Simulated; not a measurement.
## Polarisability and absorbance of two-dimensional Te2Pt

Wanted: the polarisability per area and the absorbance of a Te2Pt sheet.

Main program and level: unnamed code; DFT, PBE, plane-wave PAW, default files, scalar-relativistic, independent-particle optical response without local fields.

### Step 1. The structure

The cell holds 3 atoms: 1 Pt and 2 Te. Its edges and angles: a = 4.010 Å, b = 4.010 Å, c = 29.001 Å, α = 90.0°, β = 90.0°, γ = 120.0°. It derives from Te2Pt. One layer cut from layered Te2Pt. Vacuum lies along c. The height across the vacuum is the one that the program set for its solve, not the one typed.

### Step 2. Relaxation

Spectra hang on bond lengths, so the cell is first brought to its minimum.

This step: DFT, PBE, plane-wave PAW, default files, scalar-relativistic, relaxation.

input.yaml reads:

```yaml
crystal:
  lattice:
    - [4.01, 0.0, 0.0]
    - [-2.005, 3.47276187, 0.0]
    - [0.0, 0.0, 18.6005]
  atoms:
    - { symbol: Pt, position: [0.33333333, 0.66666667, 0.5] }
    - { symbol: Te, position: [0.0, 0.0, 0.56990403] }
    - { symbol: Te, position: [0.66666667, 0.33333333, 0.43009597] }
  periodic: [true, true, false]
kpoints:
  mp_grid: { grid: [8, 8, 1] }
scf:
  occupations: { method: fermi_dirac, width: 0.05 }
hamiltonian:
  xc: pbe
  pseudopotentials: { kind: paw }
output:
  forces: true
  stress: true
relax:
  f_tol: 0.02
  max_steps: 50
  cell: {}
```

Run with:

```
> dft run input.yaml --threads 4 --pin off --max-ram 8192MiB --backend cpu --events-out ev --progress --plain --runs-dir out
```

Numbers of over 12 decimals in the logs are rounded to 6 here.

The log of the run:

```text
Warning: crystal.periodic: the lattice vector that does not repeat stood 0.000° off the slab's normal, 18.601 Å along it as the deck builds it. The run solves the slab on a vector along the normal, 29.001 Å long, with every atom where it was (on the deck's vector they left 16.00 Å outside them, and the widest stretch free of ions among them is 1.30 Å). A fractional position that the run reports is one of the run's ce [...]
crystal.periodic: the lattice vector that does not repeat stood 0.000° off the slab's normal, 18.601 Å along it as the deck builds it. The run solves the slab on a vector along the normal, 29.001 Å long, with every atom where it was (on the deck's vector they left 16.00 Å outside them, and the widest stretch free of ions among them is 1.30 Å). A fractional position that the run reports is one of the run's cell, which [...]
Engine: dft, x86_64-unknown-linux-gnu
Pseudopotentials: kind: paw
Pseudopotential: Pt, paw, valence charge 18, recommended cutoff 420 eV (normal), Pt.paw
Pseudopotential: Te, paw, valence charge 16, recommended cutoff 420 eV (normal), Te.paw
Functional definition: PBE
  parameter kappa = 0.804
  parameter beta = 0.066725
  exchange = pbe_x(kappa = kappa, mu = beta*pi^2/3)
  correlation = pbe_c(beta = beta)
Crystal: 3 atoms, lattice volume = 403.861 Å³
Basis set: ecut = 420 eV, 7909 PW (Γ), exchange–correlation on 54×54×400 points (8 copies of the dense FFT grid, shifted against one another)
Bands: 30, of which v1, the nominal top of the filled ones, is band 25 counted from 1 (24 counted from 0)
Symmetry: 12 space group operations
Space group: P-3m1 (ITA 164), of the structure as read, at distance tolerance 7.4e-5 Å
k-points: 10 of 64
Non-local potential: Pt, projectors of the file, l = 0: 3, l = 1: 2, l = 2: 2, l = 3: 1
Non-local potential: Te, projectors of the file, l = 0: 2, l = 1: 2, l = 2: 2, l = 3: 2
PAW form: soft (Blöchl's): semilocal exchange-correlation on the pseudo side does not see the compensation charge
PAW one-centre angular grid: Pt, 590 points (default); XC on 64 Gauss nodes
PAW one-centre angular grid: Te, 590 points (default); XC on 64 Gauss nodes
Initial density: superposition of atomic densities (neutral atoms: chi_scale 0, normalization atom), corrected by the library's trained network
Initial wavefunctions: pseudopotential atomic-orbital guess
Functional: x = pbe(κ = 0.804, μ = 0.219515), c = pbe(β = 0.066725)
SCF iter   1: F=—  HF=-26483.918593 eV  |F-HF|=—  |Δ(HF+E_count)|=         —  Δρ=1.41e-3  dr2=9.21e-3  ethr=1.77e-3  ⟨swp⟩=16.1  Hψ=2203  notcnv=0
preconditioner: auto → Resta (q_TF=auto, 1.926 Å⁻¹)  ε∞=2.0  [insulator: Δε(μ)=0.871 eV  Ē_g=8.581 eV  σ=0.050 eV  W_gap=1.00  n_scr=58 (ndim 8)  ℏωp=8.7 eV  f_vac=0.772  D(μ)=0.00/eV (n_scr^D=0)  ε∞_Penn≈2.0  vacuum switching on, ρ_ref=5.3e-3 e/Å³]
SCF iter   2: F=—  HF=-26483.915572 eV  |F-HF|=—  |Δ(HF+E_count)|=   3.02e-3  Δρ=8.31e-4  dr2=5.91e-3  ethr=1.84e-5  ⟨swp⟩=3.7  Hψ=842  notcnv=0  defer=1
SCF iter   3: F=—  HF=-26483.914882 eV  |F-HF|=—  |Δ(HF+E_count)|=   6.90e-4  Δρ=3.63e-4  dr2=3.69e-4  ethr=1.18e-5  ⟨swp⟩=2.5  Hψ=450  notcnv=0  defer=1
SCF iter   4: F=—  HF=-26483.915227 eV  |F-HF|=—  |Δ(HF+E_count)|=   3.45e-4  Δρ=1.10e-4  dr2=2.75e-5  ethr=7.38e-7  ⟨swp⟩=3.0  Hψ=582  notcnv=0  defer=1
SCF iter   5: F=—  HF=-26483.915240 eV  |F-HF|=—  |Δ(HF+E_count)|=   1.26e-5  Δρ=2.40e-5  dr2=2.04e-6  ethr=5.50e-8  ⟨swp⟩=3.7  Hψ=684  notcnv=0  defer=1
SCF iter   6: F=-26483.915243 eV  HF=-26483.915243 eV  |F-HF|=1.14e-7  |Δ(HF+E_count)|=   2.70e-6  Δρ=4.31e-6  dr2=8.66e-8  ethr=2.00e-10  ⟨swp⟩=6.1  Hψ=1761  notcnv=0
SCF 1 converged in 6 iterations: F = -26483.915243 eV  dr2 = 8.66e-8
  greatest PAW one-centre occupation: 1.000 electrons in one spin orbital (limit 2), on the Pt atom at site 0 (counted from 0), in its partial waves of l = 0
relax step   1: F+E_penalty+E_count = -26483.91524278 eV  Δ(F+E_penalty+E_count) = +0.000e0 eV  max|allowed force component| = 1.115e0 eV/Å  Δτ_max = 0.0000 Å  P = +3.051 N/m  Ω = 403.861 Å³  fix = [c, alpha, beta]  reactions: c +0.000 N/m  (6 SCF iters, dr2 threshold 1.00e-7 eV, accepted)
Crystal: 3 atoms, lattice volume = 407.877 Å³
Basis set: ecut = 420 eV, 8017 PW (Γ), exchange–correlation on 54×54×400 points (8 copies of the dense FFT grid, shifted against one another)
Initial density: handed on by an earlier stage of this run
Initial wavefunctions: those handed on with the density
iter 1 solved again at ethr=1.26e-4 eV; its pass at ethr=3.10e-3 eV (dr2=6.29e-2 eV) is discarded
SCF iter   1: F=—  HF=-26483.914404 eV  |F-HF|=—  |Δ(HF+E_count)|=         —  Δρ=4.59e-3  dr2=6.59e-2  ethr=1.26e-4  ⟨swp⟩=2.3  Hψ=2199  notcnv=0
preconditioner: auto → Resta (q_TF=auto, 1.923 Å⁻¹)  ε∞=2.2  [insulator: Δε(μ)=0.497 eV  Ē_g=7.942 eV  σ=0.050 eV  W_gap=0.98  n_scr=58 (ndim 8)  ℏωp=8.6 eV  f_vac=0.757  D(μ)=0.03/eV (n_scr^D=0)  ε∞_Penn≈2.2  vacuum switching on, ρ_ref=4.6e-3 e/Å³]
SCF iter   2: F=—  HF=-26483.907168 eV  |F-HF|=—  |Δ(HF+E_count)|=   7.24e-3  Δρ=2.72e-3  dr2=2.38e-2  ethr=1.26e-4  ⟨swp⟩=4.1  Hψ=682  notcnv=0
SCF iter   3: F=—  HF=-26483.908071 eV  |F-HF|=—  |Δ(HF+E_count)|=   9.03e-4  Δρ=1.73e-3  dr2=1.80e-2  ethr=4.75e-5  ⟨swp⟩=2.8  Hψ=459  notcnv=0
SCF iter   4: F=—  HF=-26483.906087 eV  |F-HF|=—  |Δ(HF+E_count)|=   1.98e-3  Δρ=4.28e-4  dr2=7.08e-4  ethr=3.59e-5  ⟨swp⟩=2.9  Hψ=537  notcnv=0  defer=1
SCF iter   5: F=—  HF=-26483.906101 eV  |F-HF|=—  |Δ(HF+E_count)|=   1.41e-5  Δρ=1.09e-4  dr2=4.71e-5  ethr=1.42e-6  ⟨swp⟩=3.0  Hψ=511  notcnv=0  defer=1
SCF iter   6: F=—  HF=-26483.906079 eV  |F-HF|=—  |Δ(HF+E_count)|=   2.23e-5  Δρ=2.59e-5  dr2=3.41e-6  ethr=9.41e-8  ⟨swp⟩=3.2  Hψ=520  notcnv=0  defer=1
SCF iter   7: F=-26483.906080 eV  HF=-26483.906080 eV  |F-HF|=1.27e-7  |Δ(HF+E_count)|=   1.18e-6  Δρ=5.17e-6  dr2=1.04e-7  ethr=6.00e-10  ⟨swp⟩=5.7  Hψ=1647  notcnv=0
SCF 2 converged in 7 iterations: F = -26483.906080 eV  dr2 = 1.04e-7
relax step   2: F+E_penalty+E_count = -26483.90608006 eV  Δ(F+E_penalty+E_count) = +9.163e-3 eV  max|allowed force component| = 1.010e0 eV/Å  Δτ_max = 0.1949 Å  P = -2.431 N/m  Ω = 407.877 Å³  energy of the carried Pulay correction = -1.930e-4 eV  fix = [c, alpha, beta]  (7 SCF iters, dr2 threshold 3.00e-7 eV, rejected (line search))
Crystal: 3 atoms, lattice volume = 406.912 Å³
Basis set: ecut = 420 eV, 8005 PW (Γ), exchange–correlation on 54×54×400 points (8 copies of the dense FFT grid, shifted against one another)
iter 1 solved again at ethr=3.84e-5 eV; its pass at ethr=3.10e-3 eV (dr2=1.92e-2 eV) is discarded
SCF iter   1: F=—  HF=-26484.022632 eV  |F-HF|=—  |Δ(HF+E_count)|=         —  Δρ=2.32e-3  dr2=1.49e-2  ethr=3.84e-5  ⟨swp⟩=2.4  Hψ=1820  notcnv=0
preconditioner: auto → Resta (q_TF=auto, 1.924 Å⁻¹)  ε∞=2.1  [insulator: Δε(μ)=0.771 eV  Ē_g=8.191 eV  σ=0.050 eV  W_gap=1.00  n_scr=58 (ndim 8)  ℏωp=8.6 eV  f_vac=0.767  D(μ)=0.00/eV (n_scr^D=0)  ε∞_Penn≈2.1  vacuum switching on, ρ_ref=4.9e-3 e/Å³]
SCF iter   2: F=—  HF=-26484.020205 eV  |F-HF|=—  |Δ(HF+E_count)|=   2.43e-3  Δρ=1.29e-3  dr2=4.03e-3  ethr=2.99e-5  ⟨swp⟩=3.6  Hψ=577  notcnv=0
SCF iter   3: F=—  HF=-26484.020291 eV  |F-HF|=—  |Δ(HF+E_count)|=   8.56e-5  Δρ=7.15e-4  dr2=2.79e-3  ethr=8.06e-6  ⟨swp⟩=2.4  Hψ=418  notcnv=0
SCF iter   4: F=—  HF=-26484.019952 eV  |F-HF|=—  |Δ(HF+E_count)|=   3.39e-4  Δρ=1.69e-4  dr2=1.31e-4  ethr=5.58e-6  ⟨swp⟩=2.8  Hψ=464  notcnv=0
SCF iter   5: F=—  HF=-26484.019957 eV  |F-HF|=—  |Δ(HF+E_count)|=   5.27e-6  Δρ=4.39e-5  dr2=5.50e-6  ethr=2.62e-7  ⟨swp⟩=3.2  Hψ=553  notcnv=0
SCF iter   6: F=—  HF=-26484.019976 eV  |F-HF|=—  |Δ(HF+E_count)|=   1.87e-5  Δρ=6.96e-6  dr2=2.90e-7  ethr=1.10e-8  ⟨swp⟩=3.6  Hψ=653  notcnv=0
SCF iter   7: F=—  HF=-26484.019938 eV  |F-HF|=—  |Δ(HF+E_count)|=   3.74e-5  Δρ=2.71e-6  dr2=3.36e-8  ethr=5.81e-10  ⟨swp⟩=3.6  Hψ=691  notcnv=0
SCF iter   8: F=—  HF=-26484.019939 eV  |F-HF|=—  |Δ(HF+E_count)|=   1.34e-8  Δρ=4.08e-7  dr2=6.87e-10  ethr=6.73e-11  ⟨swp⟩=2.9  Hψ=587  notcnv=0
SCF iter   9: F=-26484.019939 eV  HF=-26484.019939 eV  |F-HF|=8.00e-11  |Δ(HF+E_count)|=   1.66e-9  Δρ=5.52e-8  dr2=1.13e-11  ethr=1.00e-12  ⟨swp⟩=8.2  Hψ=2210  notcnv=0
SCF 3 converged in 9 iterations: F = -26484.019939 eV  dr2 = 1.13e-11
relax step   3: F+E_penalty+E_count = -26484.01993850 eV  Δ(F+E_penalty+E_count) = -1.047e-1 eV  max|allowed force component| = 6.842e-2 eV/Å  Δτ_max = 0.0954 Å  P = -0.211 N/m  Ω = 406.912 Å³  energy of the carried Pulay correction = -1.468e-4 eV  fix = [c, alpha, beta]  reactions: c -0.000 N/m  (9 SCF iters, accepted)
[...]
relax step   4: F+E_penalty+E_count = -26484.02042487 eV  Δ(F+E_penalty+E_count) = -4.864e-4 eV  max|allowed force component| = 6.444e-3 eV/Å  Δτ_max = 0.0051 Å  P = -0.032 N/m  Ω = 406.589 Å³  energy of the carried Pulay correction = -1.313e-4 eV  fix = [c, alpha, beta]  reactions: c -0.000 N/m  (5 SCF iters, dr2 threshold 2.93e-7 eV, accepted)
Initial wavefunctions: pseudopotential atomic-orbital guess (no wavefunctions were taken with the density)
iter 1 solved again at ethr=7.20e-7 eV; its pass at ethr=3.10e-3 eV (dr2=3.60e-4 eV) is discarded
SCF iter   1: F=—  HF=-26484.018979 eV  |F-HF|=—  |Δ(HF+E_count)|=         —  Δρ=4.94e-5  dr2=2.83e-7  ethr=7.20e-7  ⟨swp⟩=6.8  Hψ=3256  notcnv=0
eigensolver tolerance schedule: the retry pair's looser diagonalisation over-reported the residual by 1272.22 of it (diagonalisation noise at 0.42 of the residual, at the tolerance the schedule requests for it); recorded, not acted on — ethr = c·dr2/N_el stays at c = 1.0e-1
preconditioner: auto → Resta (q_TF=auto, 1.924 Å⁻¹)  ε∞=2.1  [insulator: Δε(μ)=0.792 eV  Ē_g=8.227 eV  σ=0.050 eV  W_gap=1.00  n_scr=58 (ndim 8)  ℏωp=8.6 eV  f_vac=0.766  D(μ)=0.00/eV (n_scr^D=0)  ε∞_Penn≈2.1  vacuum switching on, ρ_ref=4.9e-3 e/Å³]
SCF iter   2: F=—  HF=-26484.019962 eV  |F-HF|=—  |Δ(HF+E_count)|=   9.83e-4  Δρ=2.47e-5  dr2=9.83e-8  ethr=5.65e-10  ⟨swp⟩=5.0  Hψ=980  notcnv=0
SCF iter   3: F=—  HF=-26484.020402 eV  |F-HF|=—  |Δ(HF+E_count)|=   4.40e-4  Δρ=9.92e-6  dr2=8.38e-8  ethr=1.97e-10  ⟨swp⟩=3.8  Hψ=557  notcnv=0
SCF iter   4: F=—  HF=-26484.020535 eV  |F-HF|=—  |Δ(HF+E_count)|=   1.33e-4  Δρ=1.64e-6  dr2=1.23e-9  ethr=1.68e-10  ⟨swp⟩=3.2  Hψ=473  notcnv=0
SCF iter   5: F=—  HF=-26484.020547 eV  |F-HF|=—  |Δ(HF+E_count)|=   1.14e-5  Δρ=1.88e-7  dr2=2.56e-10  ethr=2.46e-12  ⟨swp⟩=4.9  Hψ=762  notcnv=0
SCF iter   6: F=—  HF=-26484.020547 eV  |F-HF|=—  |Δ(HF+E_count)|=   1.37e-7  Δρ=6.02e-8  dr2=4.01e-11  ethr=1.00e-12  ⟨swp⟩=2.6  Hψ=403  notcnv=0
SCF iter   7: F=-26484.020547 eV  HF=-26484.020547 eV  |F-HF|=1.43e-8  |Δ(HF+E_count)|=   3.85e-9  Δρ=2.11e-8  dr2=1.93e-12  ethr=1.00e-12  ⟨swp⟩=9.8  Hψ=1724  notcnv=0
SCF 5 converged in 7 iterations: F = -26484.020547 eV  dr2 = 1.93e-12
relax step   5: F+E_penalty+E_count = -26484.02054678 eV  Δ(F+E_penalty+E_count) = -1.219e-4 eV  max|allowed force component| = 6.496e-3 eV/Å  Δτ_max = 0.0000 Å  P = -0.033 N/m  Ω = 406.589 Å³  fix = [c, alpha, beta]  reactions: c -0.000 N/m  stress off target by 3.32e-2 N/m on what of the cell is left free  SCF on the basis re-selected at this cell (its energy is not comparable with the rows above)  (7 SCF iters)
basis re-selected at this cell: Δ(F+E_penalty+E_count) = -1.219e-4 eV, ΔP = -0.001 N/m vs the last step (what re-selecting the basis moved, of the pressure what is left beyond the Pulay correction that the steps carried, after the strain that the cell walked since its last selection, with what the two solves' SCF thresholds leave and, on support functions, any second-order correction that the steps lacked; it is no m [...]
SCF converged after 7 iterations
Free energy (F): -26484.020547 eV
Harris-Foulkes:  -26484.020547 eV  (|F-HF|=1.43e-8)
Internal energy: -26484.020493 eV  (E = F + TS)
E sigma→0 (E₀):  -26484.020520 eV
Entropy (-TS):   -0.000054 eV (-0.018 meV/atom)
Fermi energy:    -4.412604 eV
--- Per-component energies (eV) ---
  E_band       = -1593.250179
  E_kinetic    = 998.393048
  E_local      = -98866.085852  (includes V_loc(G=0)·N_el)
  E_nonlocal   = -421.763796
  E_hartree    = 49128.210770
  E_xc         = -510.136245
  E_vxc        = -510.746963  (∫ρ·V_xc dr)
  E_paw        = -18779.163982  (= ΣΔE_a)
  E_vpaw       = -1049.468284  (= ΣTr[D̂ρ^β])
  E_aug_tail   = -0.000139  (compensation charges beyond the density's cutoff)
  E_ewald      = 41966.525703
  E_smearing   = -0.000054  (= −TS)
  E_closure    = 0.000000  (closes the sum)
  Σ components = -26484.020547   (vs F -26484.020547, Δ=0.00e0)
--- Forces (eV/Å), atoms counted from 1 ---
  atom   1  Pt    -0.00000000    -0.00000000     0.00000000
  atom   2  Te     0.00000000    -0.00000000    -0.00649558
  atom   3  Te    -0.00000000     0.00000000     0.00649558
  max |Σ_I F_I| component: 1.73e-18 eV/Å
--- 2D stress c σ (N/m, compression-positive) ---
       -0.033237      -0.000000       0.000000
       -0.000000      -0.033237       0.000000
        0.000000       0.000000      -0.000000
  P = ½ c Tr σ = -0.0332 N/m
--- Relaxed structure (4 steps of the walk, 3 accepted, 1 SCFs on fresh bases) ---
  F+E_penalty+E_count = -26484.02054678 eV   max|allowed force component| = 6.496e-3 eV/Å   (the final SCF, on the basis selected at the relaxed cell)
  cell:  # Å, volume = 406.5888 Å³
    - [4.023518, 0, 0]
    - [-2.011759, 3.484468, 0]
    - [0, 0, 29.00099964006]
  atoms:
    - { symbol: Pt, position: [0.333333, 0.666667, 0.320687] }
    - { symbol: Te, position: [4.809162003711655e-19, 9.618324007423307e-19, 0.368634] }
    - { symbol: Te, position: [0.666667, 0.333333, 0.272740] }
```

The job ended after 10 s (4 threads of Intel Xeon 6975P-C (Granite Rapids), shared host; peak memory 0.78 GiB; 29 s of CPU time).

With the open boundary the program solves in a cell lengthened to 29.0 Å along the normal; volumes below are of that cell.

Step by step:

| step | energy less that of the first step (eV) | largest force component (eV/Å) | volume (Å³) |
| --- | --- | --- | --- |
| 1 | 0.0000 | 1.1150 | 403.86 |
| 2 | 0.0092 | 1.0096 | 407.88 |
| 3 | -0.1047 | 0.0684 | 406.91 |
| 4 | -0.1052 | 0.0064 | 406.59 |
| 5* | -0.1053 | 0.0065 | 406.59 |

Relaxation steps marked * repeat the geometry before them on a plane-wave basis chosen anew for their cell, so energy and pressure can jump there. Relaxation step 2 was tried and not accepted.

The run keeps the 12 symmetry operations that it works with, so distortions that break them were not tested.

| cell as run | before | after | change |
| --- | --- | --- | --- |
| a (Å) | 4.010 | 4.024 | +0.3 % |
| b (Å) | 4.010 | 4.024 | +0.3 % |

The atoms that moved most (Å, along periodic axes as changes of fractional coordinates times the final cell, across vacuum about the mean position):

| atom | dx | dy | dz | length |
| --- | --- | --- | --- | --- |
| Te2 | 0.000 | 0.000 | 0.090 | 0.090 |
| Te3 | 0.000 | 0.000 | -0.090 | 0.090 |

The relaxed structure:

```xyz
3
Lattice="4.0235 0.0000 0.0000 -2.0118 3.4845 0.0000 0.0000 0.0000 29.0010" Properties=species:S:1:pos:R:3
Pt    0.0000    2.3230    9.3003
Te    0.0000    0.0000   10.6908
Te    2.0118    1.1615    7.9097
```

The relaxation ends with a largest force component of 0.0065 eV/Å.

### Step 3. Ground state and bands

First the ground state: is it a metal or has it a gap?

This step: DFT, PBE, plane-wave PAW, default files, scalar-relativistic, ground state.

The cell differs from the one that the last finished run ended in (c 29.001 → 17.780 Å).

input.yaml reads:

```yaml
crystal:
  lattice:
    - [4.0235176346, 0.0, 0.0]
    - [-2.0117588173, 3.4844684842, 0.0]
    - [0.0, 0.0, 17.78]
  atoms:
    - { symbol: Pt, position: [0.3333333333, 0.6666666667, 0.5] }
    - { symbol: Te, position: [0.0, 0.0, 0.578206291] }
    - { symbol: Te, position: [0.6666666667, 0.3333333333, 0.421793709] }
kpoints:
  mp_grid: { grid: [8, 8, 1] }
  band_path:
    path:
      - [0.0, 0.0, 0.0]
      - [0.5, 0.0, 0.0]
      - [0.33333333, 0.33333333, 0.0]
      - [0.0, 0.0, 0.0]
    npoints: 20
scf:
  occupations: { method: fermi_dirac, width: 0.05 }
  n_extra_bands: 7
hamiltonian:
  xc: pbe
  pseudopotentials: { kind: paw }
output:
  forces: true
  stress: true
  populations: true
  write_bands: true
```

The log of the run:

```text
[...]
Crystal: 3 atoms, lattice volume = 249.272 Å³
Basis set: ecut = 420 eV, 4895 PW (Γ), exchange–correlation on 54×54×240 points (8 copies of the dense FFT grid, shifted against one another)
Bands: 32, of which v1, the nominal top of the filled ones, is band 25 counted from 1 (24 counted from 0)
Symmetry: 12 space group operations
[...]
k-points: 10 of 64
[...]
SCF iter   1: F=—  HF=-26484.020923 eV  |F-HF|=—  |Δ(HF+E_count)|=         —  Δρ=1.91e-3  dr2=9.14e-3  ethr=1.77e-3  ⟨swp⟩=8.9  Hψ=1596  notcnv=0  defer=3
[...]
SCF iter   7: F=-26484.020554 eV  HF=-26484.020554 eV  |F-HF|=2.43e-8  |Δ(HF+E_count)|=   2.11e-7  Δρ=2.09e-6  dr2=1.31e-8  ethr=2.00e-10  ⟨swp⟩=12.8  Hψ=1516  notcnv=0
SCF 1 converged in 7 iterations: F = -26484.020554 eV  dr2 = 1.31e-8
[...]
NSCF: frozen V_eff on 61 k-points
SCF converged after 7 iterations
Free energy (F): -26484.020554 eV
[...]
Internal energy: -26484.020500 eV  (E = F + TS)
E sigma→0 (E₀):  -26484.020527 eV
Entropy (-TS):   -0.000054 eV (-0.018 meV/atom)
Fermi energy:    0.899683 eV
[...]
--- Forces (eV/Å), atoms counted from 1 ---
  atom   1  Pt     0.00000000     0.00000000     0.00000000
  atom   2  Te    -0.00000000    -0.00000000    -0.00648188
  atom   3  Te     0.00000000     0.00000000     0.00648188
  max |Σ_I F_I| component: 2.60e-18 eV/Å
--- Stress (GPa, compression-positive) ---
       -0.018706      -0.000000       0.000000
       -0.000000      -0.018706      -0.000000
        0.000000      -0.000000      -0.011650
  P = ⅓ Tr σ = -0.0164 GPa (-0.164 kbar)
--- Band table (eV; the first three rows and the last of 10) ---
  k-point 0: bands = [... 21 lower, -1.3387, -0.0945, 0.5413, 0.5413, 2.8711, 2.8711, 4.3231, 4.6463, ... 3 higher]
  k-point 1: bands = [... 21 lower, -1.6446, 0.0308, 0.1783, 0.3879, 1.9244, 2.6664, 4.7254, 5.0542, ... 3 higher]
  k-point 2: bands = [... 21 lower, -2.1401, -0.7000, -0.1784, 0.1057, 1.3473, 2.5189, 4.4704, 5.3938, ... 3 higher]
  k-point 9: bands = [... 21 lower, -2.4550, -2.0019, -1.0933, -0.9994, 1.5161, 1.8664, 4.8907, 6.8352, ... 3 higher]
--- Löwdin populations: 3 sites ---
  site symbol       q [e]
     0     Pt     17.7197
     1     Te     16.0211
     2     Te     16.0211
  spilling = 0.004761 (of n_electrons = 50.000000)
```

Elapsed: 3.1 s, on 4 threads; peak memory 0.7 GiB; 10 s of CPU time.

Numbers from this step:

| Property | Result |
| --- | --- |
| free energy | -26484.0206 eV |
| Fermi energy | 0.8997 eV |
| gap by band count | 0.7918 eV |
| electrons | 50 |
| symmetry operations | 12 |
| gap on the path | 0.7576 eV |
| least direct gap on the path | 1.040 eV |

There is a gap, 0.76 eV on the path, so no carriers' term is needed. The cell is left with forces up to 0.01 eV/Å after its relaxation.

Electronic bands along the path, in eV, zero at the Fermi level; v1 is the highest filled band, c1 the lowest empty one:

| point | v4 | v3 | v2 | v1 | c1 | c2 | c3 | c4 |
| --- | --- | --- | --- | --- | --- | --- | --- | --- |
| Γ | -2.24 | -0.99 | -0.36 | -0.36 | 1.97 | 1.97 | 3.42 | 3.75 |
| halfway | -3.04 | -1.60 | -1.08 | -0.79 | 0.45 | 1.62 | 3.57 | 4.49 |
| M | -3.21 | -2.90 | -2.40 | -1.96 | 1.31 | 1.71 | 2.81 | 4.67 |
| halfway | -3.28 | -3.11 | -1.94 | -1.92 | 0.86 | 1.17 | 3.60 | 5.67 |
| K | -3.40 | -2.80 | -2.00 | -2.00 | 0.73 | 0.73 | 4.06 | 6.22 |
| halfway | -3.16 | -1.70 | -1.68 | -0.67 | 0.69 | 0.96 | 4.34 | 4.71 |
| Γ | -2.24 | -0.99 | -0.36 | -0.36 | 1.97 | 1.97 | 3.42 | 3.75 |

[end of part 1 of 2]

[Logs are printed without paths, hosts, clocks, repeated set-up lines and the standing remarks that a program may print on its own settings, such as how far it seeks lower states.]

[Hosts, paths, dates, database ids (printed as entryN), source tags and the programs' standing remarks are cut or masked in the printed files.]
